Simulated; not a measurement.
# Levels of theory for the phonons of AlIr (Pm-3m)

Wanted: the same phonon run on AlIr (Pm-3m) at several levels of theory.

Program: an electronic-structure code. Level of theory: DFT PBEsol, scalar-relativistic, plane waves, PAW, in the first sound run; inputs show where later runs differ. Results are calculated unless marked as measured.

## (1) Set-up

It takes space group Pm-3m (No. 221, cubic). Conventional cell: a = 2.995 Å, b = 2.995 Å, c = 2.995 Å, α = 90.00°, β = 90.00°, γ = 90.00°. Al has 8 Ir at 2.59 Å nearest. Ir has 8 Al at 2.59 Å nearest. Farther neighbours are not listed.

## (2) Bringing the structure to rest

Harmonic phonons are second derivatives at a point where the forces vanish, and they are wanted at zero stress, so atoms and cell are relaxed first.

File input.yaml:

```yaml
crystal:
  lattice:
    - [2.99455485, 0.0, 0.0]
    - [0.0, 2.99455485, 0.0]
    - [0.0, 0.0, 2.99455485]
  atoms:
    - { symbol: Al, position: [0.0, 0.0, 0.0] }
    - { symbol: Ir, position: [0.5, 0.5, 0.5] }
kpoints:
  mp_grid: { grid: [14, 14, 14] }
hamiltonian:
  xc: pbesol
scf:
  occupations: { method: gaussian, width: 0.1 }
output:
  forces: true
  stress: true
  eigenvalues: true
  write_density: true
  write_potential: true
  elf: true
  volumetric_format: npy
relax:
  adjacent_minimum: "off"
  f_tol: 0.005
  max_steps: 80
  cell: { stress_tol: 0.05 }
```

Command:

```sh
> dft run input.yaml --threads 4 --pin off --max-ram 7168MiB --backend cpu --events-out ev --progress --plain --runs-dir out
```

Numbers of over 12 decimals in the logs are rounded to 6 here.

Log:

```text
Engine: dft, aarch64-unknown-linux-gnu
Pseudopotentials: kind: paw
Pseudopotential: Al, paw, valence charge 3, recommended cutoff 420 eV (normal), Al.paw
Pseudopotential: Ir, paw, valence charge 17, recommended cutoff 420 eV (normal), Ir.paw
Functional definition: PBEsol
  exchange = pbesol_x
  correlation = pbesol_c
Crystal: 2 atoms, lattice volume = 26.853 Å³
Basis set: ecut = 420 eV, 515 PW (Γ), exchange–correlation on 48×48×48 points (8 copies of the dense FFT grid, shifted against one another)
Bands: 14, of which v1, the nominal top of the filled ones, is band 10 counted from 1 (9 counted from 0)
Symmetry: 48 space group operations
Space group: Pm-3m (ITA 221), of the structure as read, at distance tolerance 3.0e-5 Å
k-points: 120 of 2744
Non-local potential: Al, projectors of the file, l = 0: 2, l = 1: 2, l = 2: 1
Non-local potential: Ir, projectors of the file, l = 0: 3, l = 1: 2, l = 2: 2, l = 3: 1
PAW form: soft (Blöchl's): semilocal exchange-correlation on the pseudo side does not see the compensation charge
PAW frozen core: Al, regenerated for the run's functional, and the local potential with it (the file was generated under x = pbe(κ = 0.804, μ = 0.219515), c = pbe(β = 0.066725))
PAW frozen core: Ir, regenerated for the run's functional, and the local potential with it (the file was generated under x = pbe(κ = 0.804, μ = 0.219515), c = pbe(β = 0.066725))
PAW one-centre angular grid: Al, 110 points (default); XC on 64 Gauss nodes
PAW one-centre angular grid: Ir, 590 points (default); XC on 64 Gauss nodes
Initial density: superposition of atomic densities (neutral atoms: chi_scale 0, normalization atom), corrected by the library's trained network
Initial wavefunctions: pseudopotential atomic-orbital guess
Functional: x = pbesol(κ = 0.804, μ = 0.123457), c = pbesol(β = 0.046)
SCF iter   1: F=—  HF=-12325.436360 eV  |F-HF|=—  |Δ(HF+E_count)|=         —  Δρ=3.06e-3  dr2=1.17e-3  ethr=1.77e-3  ⟨swp⟩=4.3  Hψ=7884  notcnv=0
preconditioner: auto → none  [metal: Δε(μ)=0.041 eV  Ē_g=9.658 eV  σ=0.100 eV  W_gap=0.23  n_scr=6 (ndim 8)  ℏωp=24.8 eV  f_vac=0.000  D(μ)=0.40/eV (n_scr^D=0)  sad-step TF]
SCF iter   2: F=—  HF=-12325.436564 eV  |F-HF|=—  |Δ(HF+E_count)|=   2.04e-4  Δρ=1.76e-3  dr2=4.13e-4  ethr=5.86e-6  ⟨swp⟩=2.1  Hψ=3222  notcnv=0
SCF iter   3: F=—  HF=-12325.436457 eV  |F-HF|=—  |Δ(HF+E_count)|=   1.07e-4  Δρ=1.32e-4  dr2=2.63e-6  ethr=2.06e-6  ⟨swp⟩=2.2  Hψ=2235  notcnv=0
SCF iter   4: F=—  HF=-12325.436440 eV  |F-HF|=—  |Δ(HF+E_count)|=   1.66e-5  Δρ=2.69e-5  dr2=1.37e-7  ethr=1.31e-8  ⟨swp⟩=2.0  Hψ=2832  notcnv=0
iter 5 did not close the SCF: its close was put off for the readings that it lacked (scf_convergence_deferred on its scf_iter line)
SCF iter   5: F=-12325.436440 eV  HF=-12325.436440 eV  |F-HF|=3.33e-9  |Δ(HF+E_count)|=   2.83e-8  Δρ=6.22e-6  dr2=5.25e-9  ethr=6.84e-10  ⟨swp⟩=2.6  Hψ=2614  notcnv=0
SCF iter   6: F=-12325.436440 eV  HF=-12325.436440 eV  |F-HF|=5.46e-11  |Δ(HF+E_count)|=   1.38e-9  Δρ=8.55e-7  dr2=8.21e-11  ethr=2.62e-11  ⟨swp⟩=4.4  Hψ=8370  notcnv=0
SCF 1 converged in 6 iterations: F = -12325.436440 eV  dr2 = 8.21e-11
  greatest PAW one-centre occupation: 1.000 electrons in one spin orbital (limit 2), on the Ir atom at site 1 (counted from 0), in its partial waves of l = 0
relax step   1: F+E_penalty+E_count = -12325.43644032 eV  Δ(F+E_penalty+E_count) = +0.000e0 eV  max|allowed force component| = 3.503e-28 eV/Å  Δτ_max = 0.0000 Å  P = -1.274 GPa  Ω = 26.853 Å³  (6 SCF iters, dr2 threshold 1.00e-7 eV, accepted)
Crystal: 2 atoms, lattice volume = 26.649 Å³
Basis set: ecut = 420 eV, 485 PW (Γ), exchange–correlation on 48×48×48 points (8 copies of the dense FFT grid, shifted against one another)
Initial density: handed on by an earlier stage of this run
Initial wavefunctions: those handed on with the density
iter 1 solved again at ethr=4.36e-7 eV; its pass at ethr=3.10e-3 eV (dr2=8.73e-5 eV) is discarded
SCF iter   1: F=—  HF=-12325.437000 eV  |F-HF|=—  |Δ(HF+E_count)|=         —  Δρ=5.72e-4  dr2=8.76e-5  ethr=4.36e-7  ⟨swp⟩=2.0  Hψ=9942  notcnv=0
preconditioner: auto → none  [metal: Δε(μ)=0.042 eV  Ē_g=9.723 eV  σ=0.100 eV  W_gap=0.23  n_scr=6 (ndim 8)  ℏωp=24.9 eV  f_vac=0.000  D(μ)=0.39/eV (n_scr^D=0)]
SCF iter   2: F=—  HF=-12325.436958 eV  |F-HF|=—  |Δ(HF+E_count)|=   4.23e-5  Δρ=2.01e-4  dr2=7.42e-6  ethr=4.36e-7  ⟨swp⟩=2.2  Hψ=2283  notcnv=0
iter 3 did not close the SCF: its close was put off for the readings that it lacked (scf_convergence_deferred on its scf_iter line)
SCF iter   3: F=-12325.436954 eV  HF=-12325.436954 eV  |F-HF|=1.56e-7  |Δ(HF+E_count)|=   4.11e-6  Δρ=3.04e-5  dr2=1.61e-7  ethr=3.71e-8  ⟨swp⟩=2.2  Hψ=2226  notcnv=0
iter 4 did not close the SCF: its close was put off for the readings that it lacked (scf_convergence_deferred on its scf_iter line)
SCF iter   4: F=-12325.436954 eV  HF=-12325.436954 eV  |F-HF|=2.00e-10  |Δ(HF+E_count)|=   8.66e-8  Δρ=2.81e-6  dr2=7.78e-10  ethr=8.05e-10  ⟨swp⟩=2.3  Hψ=2304  notcnv=0
iter 5 did not close the SCF: its close was put off for the readings that it lacked (scf_convergence_deferred on its scf_iter line)
SCF iter   5: F=-12325.436954 eV  HF=-12325.436954 eV  |F-HF|=1.82e-12  |Δ(HF+E_count)|=  1.62e-10  Δρ=1.85e-7  dr2=5.72e-12  ethr=3.89e-12  ⟨swp⟩=2.4  Hψ=2552  notcnv=0
SCF iter   6: F=-12325.436954 eV  HF=-12325.436954 eV  |F-HF|=0.00e0  |Δ(HF+E_count)|=  5.46e-12  Δρ=1.19e-8  dr2=2.06e-14  ethr=1.00e-12  ⟨swp⟩=3.3  Hψ=6320  notcnv=0
SCF 2 converged in 6 iterations: F = -12325.436954 eV  dr2 = 2.06e-14
relax step   2: F+E_penalty+E_count = -12325.43695390 eV  Δ(F+E_penalty+E_count) = -5.136e-4 eV  max|allowed force component| = 3.800e-29 eV/Å  Δτ_max = 0.0000 Å  P = +0.604 GPa  Ω = 26.649 Å³  energy of the carried Pulay correction = +7.788e-5 eV  (6 SCF iters, dr2 threshold 2.00e-7 eV, accepted)
Crystal: 2 atoms, lattice volume = 26.714 Å³
iter 1 solved again at ethr=4.25e-8 eV; its pass at ethr=3.10e-3 eV (dr2=8.50e-6 eV) is discarded
SCF iter   1: F=—  HF=-12325.437069 eV  |F-HF|=—  |Δ(HF+E_count)|=         —  Δρ=1.84e-4  dr2=9.02e-6  ethr=4.25e-8  ⟨swp⟩=2.0  Hψ=9806  notcnv=0
preconditioner: auto → none  [metal: Δε(μ)=0.042 eV  Ē_g=9.703 eV  σ=0.100 eV  W_gap=0.23  n_scr=6 (ndim 8)  ℏωp=24.9 eV  f_vac=0.000  D(μ)=0.39/eV (n_scr^D=0)]
SCF iter   2: F=—  HF=-12325.437051 eV  |F-HF|=—  |Δ(HF+E_count)|=   1.77e-5  Δρ=6.50e-5  dr2=7.78e-7  ethr=4.25e-8  ⟨swp⟩=2.3  Hψ=2280  notcnv=0
iter 3 did not close the SCF: its close was put off for the readings that it lacked (scf_convergence_deferred on its scf_iter line)
SCF iter   3: F=-12325.437051 eV  HF=-12325.437051 eV  |F-HF|=1.61e-8  |Δ(HF+E_count)|=   4.29e-7  Δρ=9.64e-6  dr2=1.66e-8  ethr=3.89e-9  ⟨swp⟩=2.2  Hψ=2234  notcnv=0
iter 4 did not close the SCF: its close was put off for the readings that it lacked (scf_convergence_deferred on its scf_iter line)
SCF iter   4: F=-12325.437051 eV  HF=-12325.437051 eV  |F-HF|=2.73e-11  |Δ(HF+E_count)|=   8.86e-9  Δρ=9.40e-7  dr2=9.76e-11  ethr=8.32e-11  ⟨swp⟩=2.2  Hψ=2270  notcnv=0
iter 5 did not close the SCF: its close was put off for the readings that it lacked (scf_convergence_deferred on its scf_iter line)
SCF iter   5: F=-12325.437051 eV  HF=-12325.437051 eV  |F-HF|=3.64e-12  |Δ(HF+E_count)|=  5.46e-12  Δρ=7.51e-8  dr2=1.06e-12  ethr=1.00e-12  ⟨swp⟩=1.7  Hψ=1999  notcnv=0
SCF iter   6: F=-12325.437051 eV  HF=-12325.437051 eV  |F-HF|=1.82e-12  |Δ(HF+E_count)|=  5.46e-12  Δρ=4.52e-9  dr2=2.32e-15  ethr=1.00e-12  ⟨swp⟩=3.0  Hψ=6224  notcnv=0
SCF 3 converged in 6 iterations: F = -12325.437051 eV  dr2 = 2.32e-15
relax step   3: F+E_penalty+E_count = -12325.43705077 eV  Δ(F+E_penalty+E_count) = -9.686e-5 eV  max|allowed force component| = 7.083e-30 eV/Å  Δτ_max = 0.0000 Å  P = -0.006 GPa  Ω = 26.714 Å³  energy of the carried Pulay correction = +5.290e-5 eV  (6 SCF iters, dr2 threshold 2.00e-7 eV, accepted)
Basis set: ecut = 420 eV, 485 PW (Γ), exchange–correlation on 40×40×40 points (8 copies of the dense FFT grid, shifted against one another)
Initial wavefunctions: pseudopotential atomic-orbital guess (no wavefunctions were taken with the density)
iter 1 solved again at ethr=3.70e-9 eV; its pass at ethr=3.10e-3 eV (dr2=7.40e-7 eV) is discarded
SCF iter   1: F=—  HF=-12325.437101 eV  |F-HF|=—  |Δ(HF+E_count)|=         —  Δρ=1.05e-5  dr2=4.86e-9  ethr=3.70e-9  ⟨swp⟩=3.2  Hψ=13169  notcnv=0
preconditioner: auto → none  [metal: Δε(μ)=0.042 eV  Ē_g=9.702 eV  σ=0.100 eV  W_gap=0.23  n_scr=6 (ndim 8)  ℏωp=24.9 eV  f_vac=0.000  D(μ)=0.39/eV (n_scr^D=0)]
SCF iter   2: F=—  HF=-12325.436998 eV  |F-HF|=—  |Δ(HF+E_count)|=   1.03e-4  Δρ=5.09e-6  dr2=1.18e-9  ethr=2.43e-11  ⟨swp⟩=2.7  Hψ=2769  notcnv=0
SCF iter   3: F=—  HF=-12325.436998 eV  |F-HF|=—  |Δ(HF+E_count)|=  7.09e-11  Δρ=1.17e-6  dr2=5.63e-11  ethr=5.89e-12  ⟨swp⟩=3.0  Hψ=2881  notcnv=0
iter 4 did not close the SCF: its close was put off for the readings that it lacked (scf_convergence_deferred on its scf_iter line)
SCF iter   4: F=-12325.436998 eV  HF=-12325.436998 eV  |F-HF|=7.28e-12  |Δ(HF+E_count)|=  3.46e-11  Δρ=1.54e-7  dr2=1.52e-12  ethr=1.00e-12  ⟨swp⟩=1.0  Hψ=1680  notcnv=0
iter 5 did not close the SCF: its close was put off for the readings that it lacked (scf_convergence_deferred on its scf_iter line)
SCF iter   5: F=-12325.436998 eV  HF=-12325.436998 eV  |F-HF|=0.00e0  |Δ(HF+E_count)|=  5.46e-12  Δρ=4.80e-8  dr2=2.91e-13  ethr=1.00e-12  ⟨swp⟩=1.0  Hψ=1680  notcnv=0
iter 6 did not close the SCF: its close was put off for the readings that it lacked (scf_convergence_deferred on its scf_iter line)
SCF iter   6: F=-12325.436998 eV  HF=-12325.436998 eV  |F-HF|=1.82e-12  |Δ(HF+E_count)|=  1.82e-12  Δρ=4.35e-9  dr2=3.45e-15  ethr=1.00e-12  ⟨swp⟩=1.0  Hψ=1680  notcnv=0
iter 7 did not close the SCF: its close was put off for the readings that it lacked (scf_convergence_deferred on its scf_iter line)
SCF iter   7: F=-12325.436998 eV  HF=-12325.436998 eV  |F-HF|=0.00e0  |Δ(HF+E_count)|=  1.82e-12  Δρ=1.49e-9  dr2=5.52e-16  ethr=1.00e-12  ⟨swp⟩=1.0  Hψ=1680  notcnv=0
SCF iter   8: F=-12325.436998 eV  HF=-12325.436998 eV  |F-HF|=7.28e-12  |Δ(HF+E_count)|=  1.82e-12  Δρ=4.45e-10  dr2=4.22e-17  ethr=1.00e-12  ⟨swp⟩=1.3  Hψ=3973  notcnv=0
SCF 4 converged in 8 iterations: F = -12325.436998 eV  dr2 = 4.22e-17
relax step   4: F+E_penalty+E_count = -12325.43699762 eV  Δ(F+E_penalty+E_count) = +5.315e-5 eV  max|allowed force component| = 4.766e-30 eV/Å  Δτ_max = 0.0000 Å  P = -0.006 GPa  Ω = 26.714 Å³  stress off target by 5.92e-3 GPa  SCF on the basis re-selected at this cell (its energy is not comparable with the rows above)  (8 SCF iters)
basis re-selected at this cell: Δ(F+E_penalty+E_count) = +5.315e-5 eV, ΔP = -0.000 GPa vs the last step (what re-selecting the basis moved, of the pressure what is left beyond the Pulay correction that the steps carried, after the strain that the cell walked since its last selection, with what the two solves' SCF thresholds leave and, on support functions, any second-order correction that the steps lacked; it is no measure of the basis error at this ecutwfc). The dense FFT grid was sized anew with the basis: this SCF ran on 20×20×20 points, the steps before it on 24×24×24, so part of this shift can come from that change (see relax.cell in the input reference). [rest of the remark cut]
SCF converged after 8 iterations
Free energy (F): -12325.436998 eV
Harris-Foulkes:  -12325.436998 eV  (|F-HF|=7.28e-12)
Internal energy: -12325.435030 eV  (E = F + TS)
E sigma→0 (E₀):  -12325.436014 eV
Entropy (-TS):   -0.001968 eV (-0.984 meV/atom)
Fermi energy:    19.008056 eV
--- Per-component energies (eV) ---
  E_band       = -161.307822
  E_kinetic    = 652.696636
  E_local      = -1627.955914  (includes V_loc(G=0)·N_el)
  E_nonlocal   = 85.770846
  E_hartree    = 649.643635
  E_xc         = -308.451038
  E_vxc        = -332.187887  (∫ρ·V_xc dr)
  E_paw        = -9544.022319  (= ΣΔE_a)
  E_vpaw       = -238.918831  (= ΣTr[D̂ρ^β])
  E_aug_tail   = 0.000058  (compensation charges beyond the density's cutoff)
  E_ewald      = -2233.401357
  E_core_change = 0.284424  (= ΣΔE_core)
  E_smearing   = -0.001968  (= −TS)
  E_closure    = -0.000000  (closes the sum)
  Σ components = -12325.436998   (vs F -12325.436998, Δ=0.00e0)
--- Forces (eV/Å), atoms counted from 1 ---
  atom   1  Al    -0.00000000    -0.00000000    -0.00000000
  atom   2  Ir     0.00000000    -0.00000000    -0.00000000
  max |Σ_I F_I| component: 9.40e-30 eV/Å
--- Stress (GPa, compression-positive) ---
       -0.005921      -0.000000      -0.000000
       -0.000000      -0.005921      -0.000000
       -0.000000      -0.000000      -0.005921
  P = ⅓ Tr σ = -0.0059 GPa (-0.059 kbar)
--- Band table (eV; the first three rows and the last of 120) ---
  k-point 0: bands = [... 6 lower, 13.0562, 17.1606, 17.1606, 17.1606, 23.1907, 23.1907, 23.1907, 28.8177]
  k-point 1: bands = [... 6 lower, 13.0990, 17.0229, 17.0229, 17.1742, 22.6779, 23.4036, 23.4036, 28.5343]
  k-point 2: bands = [... 6 lower, 13.1999, 16.6746, 16.6746, 17.2127, 21.5875, 23.9766, 23.9766, 27.8239]
  k-point 119: bands = [... 6 lower, 12.1483, 18.8182, 18.8182, 19.9849, 20.9385, 20.9385, 20.9385, 25.5118]
--- Relaxed structure (3 steps of the walk, 3 accepted, 1 SCFs on fresh bases) ---
  F+E_penalty+E_count = -12325.43699762 eV   max|allowed force component| = 4.766e-30 eV/Å   (the final SCF, on the basis selected at the relaxed cell)
  cell:  # Å, volume = 26.7142 Å³
    - [2.989379, 0, 0]
    - [0, 2.989379, 0]
    - [0, 0, 2.989379]
  atoms:
    - { symbol: Al, position: [0, 0, 0] }
    - { symbol: Ir, position: [0.5, 0.5, 0.5] }
```

Wall time 2.8 s (4 threads of Arm Neoverse V2, shared host); peak memory 0.35 GiB.

Step by step:

```csv
step,energy less that of the first step (eV),largest force component (eV/Å),pressure (GPa),volume (Å³)
1,0.0000,0.0000,-1.27,26.85
2,-0.0005,0.0000,0.60,26.65
3,-0.0006,0.0000,-0.01,26.71
4*,-0.0006,0.0000,-0.01,26.71
```

Relaxation steps marked * repeat the geometry before them on a plane-wave basis chosen anew for their cell, so energy and pressure can jump there.

Forces are held to the 48 operations that the run works with; a distortion that breaks them can't arise in this run.

```csv
"conventional cell, symmetrised",before,after,change
a (Å),2.995,2.989,-0.2 %
b (Å),2.995,2.989,-0.2 %
c (Å),2.995,2.989,-0.2 %
volume (Å³/atom),13.43,13.36,-0.5 %
```

Final coordinates:

```
Al Ir
1.0
     2.98938    0.00000    0.00000
     0.00000    2.98938    0.00000
     0.00000    0.00000    2.98938
Al Ir
1 1
Direct
  0.00000 0.00000 0.00000
  0.50000 0.50000 0.50000
```

Numbers from this step:

| Item | Value |
| --- | --- |
| pressure | -0.005921 GPa |
| volume per atom | 13.36 Å³ |
| gap on the k-mesh | 0 eV |

Valence density in the ac plane at fractional y = 0.000, with atoms of Al within 0.2 Å of it. It is the smooth field of the valence electrons, not physical close to the nuclei.

Ten even steps from '_' (0.06 e/Å³) to '@' (0.33 e/Å³):
```
______::++++++++++++++++::____
____::==******++++******==::__
::::==**####********####**==::
==++**####################**++
++++**####%%%%%%%%%%%%####**++
++++****##%%@@@@@@@@%%##****++
++++++**##%%@@@@@@@@%%##**++++
++++++**##%%@@@@@@@@%%##**++++
++++****##%%@@@@@@@@%%##****++
++++**####%%%%%%%%%%%%####**++
==++**####################**++
::::==**####********####**==::
____::==******++++******==::__
______::++++++++++++++++::____
______::==++++++++++++==::____
```
Columns run along a (3.0 Å), rows up along c (3.0 Å). Atoms in or near the plane, at fractional coordinates: Al at (0.00, 0.00).

Electrostatic potential energy in the ac plane at fractional y = 0.000, with atoms of Al within 0.2 Å of it. With pseudopotentials it is smooth inside the atoms' cores, unlike the true potential.

Ten even steps from '_' (0 eV) to '@' (19 eV):
```
##**--__..++%%@@@@%%++..__--**
==--____--**%%@@@@%%**--____--
______::++%%@@@@@@@@%%++::____
....--++##%%@@@@@@@@%%##++--..
++++**%%%%@@@@@@@@@@@@%%%%**++
%%%%%%@@@@@@@@@@@@@@@@@@@@%%%%
@@@@@@@@@@@@@@@@@@@@@@@@@@@@@@
@@@@@@@@@@@@@@@@@@@@@@@@@@@@@@
%%%%%%@@@@@@@@@@@@@@@@@@@@%%%%
++++**%%%%@@@@@@@@@@@@%%%%**++
....--++##%%@@@@@@@@%%##++--..
______::++%%@@@@@@@@%%++::____
==--____--**%%@@@@%%**--____--
##**--__..++%%@@@@%%++..__--**
####==__..++%%@@@@%%++..__==##
```
Columns run along a (3.0 Å; values clipped at the 3rd and 97th percentile), rows up along c (3.0 Å). Atoms in or near the plane, at fractional coordinates: Al at (0.00, 0.00).

ELF in the ac plane at fractional y = 0.000, with atoms of Al within 0.2 Å of it. It is the smooth field of the valence electrons, not physical close to the nuclei.

Values, 15 rows by 15 columns:
```
0.07 0.03 0.01 0.07 0.25 0.35 0.35 0.33 0.33 0.35 0.35 0.25 0.07 0.01 0.03
0.00 0.01 0.04 0.19 0.36 0.40 0.38 0.35 0.35 0.38 0.40 0.36 0.19 0.04 0.01
0.05 0.07 0.19 0.37 0.45 0.45 0.41 0.38 0.38 0.41 0.45 0.45 0.37 0.19 0.07
0.20 0.25 0.36 0.45 0.47 0.45 0.41 0.39 0.39 0.41 0.45 0.47 0.45 0.36 0.25
0.32 0.35 0.40 0.45 0.45 0.43 0.41 0.39 0.39 0.41 0.43 0.45 0.45 0.40 0.35
0.33 0.35 0.38 0.41 0.41 0.41 0.40 0.39 0.39 0.40 0.41 0.41 0.41 0.38 0.35
0.32 0.33 0.35 0.38 0.39 0.39 0.39 0.39 0.39 0.39 0.39 0.39 0.38 0.35 0.33
0.32 0.33 0.35 0.38 0.39 0.39 0.39 0.39 0.39 0.39 0.39 0.39 0.38 0.35 0.33
0.33 0.35 0.38 0.41 0.41 0.41 0.40 0.39 0.39 0.40 0.41 0.41 0.41 0.38 0.35
0.32 0.35 0.40 0.45 0.45 0.43 0.41 0.39 0.39 0.41 0.43 0.45 0.45 0.40 0.35
0.20 0.25 0.36 0.45 0.47 0.45 0.41 0.39 0.39 0.41 0.45 0.47 0.45 0.36 0.25
0.05 0.07 0.19 0.37 0.45 0.45 0.41 0.38 0.38 0.41 0.45 0.45 0.37 0.19 0.07
0.00 0.01 0.04 0.19 0.36 0.40 0.38 0.35 0.35 0.38 0.40 0.36 0.19 0.04 0.01
0.07 0.03 0.01 0.07 0.25 0.35 0.35 0.33 0.33 0.35 0.35 0.25 0.07 0.01 0.03
0.10 0.07 0.00 0.05 0.20 0.32 0.33 0.32 0.32 0.33 0.32 0.20 0.05 0.00 0.07
```
Columns run along a (3.0 Å), rows up along c (3.0 Å). Atoms in or near the plane, at fractional coordinates: Al at (0.00, 0.00).

In this step the volume went from 13.43 to 13.36 Å³/atom.

## (3) Tight relaxation

Phonons need a cell at rest on their own settings, so the relaxation is repeated with tight tolerances on forces and stress on the k mesh and occupations of the first response run.

File input.yaml:

```yaml
crystal:
  lattice:
    - [2.9893788916, 0.0, 0.0]
    - [0.0, 2.9893788916, 0.0]
    - [0.0, 0.0, 2.9893788916]
  atoms:
    - { symbol: Al, position: [0.0, 0.0, 0.0] }
    - { symbol: Ir, position: [0.5, 0.5, 0.5] }
kpoints:
  mp_grid: { grid: [16, 16, 16] }
hamiltonian:
  xc: pbesol
scf:
  occupations: { method: methfessel_paxton, width: 0.2 }
output:
  forces: true
  stress: true
  eigenvalues: true
relax:
  adjacent_minimum: "off"
  f_tol: 0.001
  max_steps: 60
  cell: { stress_tol: 0.01 }
```

Log:

```text
[...]
Crystal: 2 atoms, lattice volume = 26.714 Å³
Basis set: ecut = 420 eV, 485 PW (Γ), exchange–correlation on 40×40×40 points (8 copies of the dense FFT grid, shifted against one another)
Bands: 14, of which v1, the nominal top of the filled ones, is band 10 counted from 1 (9 counted from 0)
Symmetry: 48 space group operations
[...]
k-points: 165 of 4096
[...]
k-point 164: bands = [... 6 lower, 12.1545, 18.8249, 18.8249, 20.0018, 20.9509, 20.9509, 20.9509, 25.5284]
--- Relaxed structure (3 steps of the walk, 3 accepted, 1 SCFs on fresh bases) ---
[...]
cell:  # Å, volume = 26.6988 Å³
    - [2.988804, 0, 0]
    - [0, 2.988804, 0]
    - [0, 0, 2.988804]
  atoms:
    - { symbol: Al, position: [0, 0, 0] }
    - { symbol: Ir, position: [0.5, 0.5, 0.5] }
[key lines of the parts left out:]
SCF converged after 4 iterations
Free energy (F): -12325.434689 eV
Fermi energy:    19.016897 eV
P = ⅓ Tr σ = 0.0003 GPa (0.003 kbar)
```

The job ended after 2.9 s (4 threads; peak memory 0.36 GiB; 9.9 s of CPU time).

Little changed from the start: no atom moved by 0.005 Å and no cell edge by 0.1 %.

Numbers from this step:

- pressure: 3.34e-4 GPa
- volume per atom: 13.35 Å³

The forces vanish by symmetry and the pressure is 0.000 GPa, within the tolerances set. The cell now holds 13.35 Å³/atom.

(Part 1 of 3 ends here.)

[Logs are printed without paths, hosts, clocks, repeated set-up lines and the standing remarks that a program may print on its own settings, such as how far it seeks lower states.]

[Hosts, paths, dates, database ids (printed as entryN), source tags and the programs' standing remarks are cut or masked in the printed files.]
